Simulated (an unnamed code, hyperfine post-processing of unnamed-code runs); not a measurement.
# NaCoF3: working out a paramagnetic 23Na shift

A spin-polarised calculation (DFT, PBEsol+U, plane-wave PAW, default files (PAW set soft_2), collinear spin, scalar-relativistic; the unnamed code) with all Co moments parallel (S = 1.5 each) puts a spin density ρ↑ − ρ↓ of 0.03838 e/Å³, counted along the moments, at one Na nucleus (10 Co through links of 88 to 95° (8), 107° (4) and 156° (4)). Take g = 2, spin-only moments and Θ = 0 K (a pure Curie law); γ/2π of 23Na is 11.2688 MHz/T.

**Task.** Find the contact field, the hyperfine constant and the contact shift at 320 K and 290 K, supposing that the crystal is a paramagnet with these local moments at both.

1. A spin density ρ_s carries a moment density μB ρ_s, and the contact field is B_c = (2μ₀/3) μB ρ_s. For 1 e/Å³ that is 7.769 T, so B_c = 0.2982 T.

2. With H = A S·I summed over the ions, A = γB_c/(2πS) = 11.2688 × 0.2982 / 1.5 = 2.24 MHz.

3. In a field B0 the paramagnet reaches only a fraction of saturation, M/M_sat = g μB (S + 1) B0 / [3 k_B (T − Θ)]. At 320 K this is 3.4985e-03 per tesla, or 1.64 % at 4.7 T.

4. The shift is that fraction of B_c over B0, so B0 drops out: δ = 0.2982 × 3.4985e-03 × 10⁶ = 1040 ppm at 320 K.

5. At 290 K it scales by (320 − Θ)/(290 − Θ) = 1.103, to 1150 ppm.

6. The sign says that the spin at the nucleus is parallel to the Co moments, as where half-filled orbitals delocalise onto the site. Over this level and the 2 others of the session's ladder with the same moment and an open gap (any hybrids aside), the field runs from 0.236 to 0.303 T. Spin flips in this cell gave a rough Θ of -42 K, not relied on, which would scale the first shift by 0.88. Orbital and pseudocontact parts are not included.

Cost of the run (unnamed code, SCF and fields at the nuclei, PBEsol+U, spin-polarised, NaCoF3, 10 atoms, k-mesh 7×7×3, cutoff 420 eV): 11 s of wall time on 4 threads of Arm Neoverse V2, shared host.

[Hosts, paths, dates, database ids (printed as entryN), source tags and the programs' standing remarks are cut or masked in the printed files.]
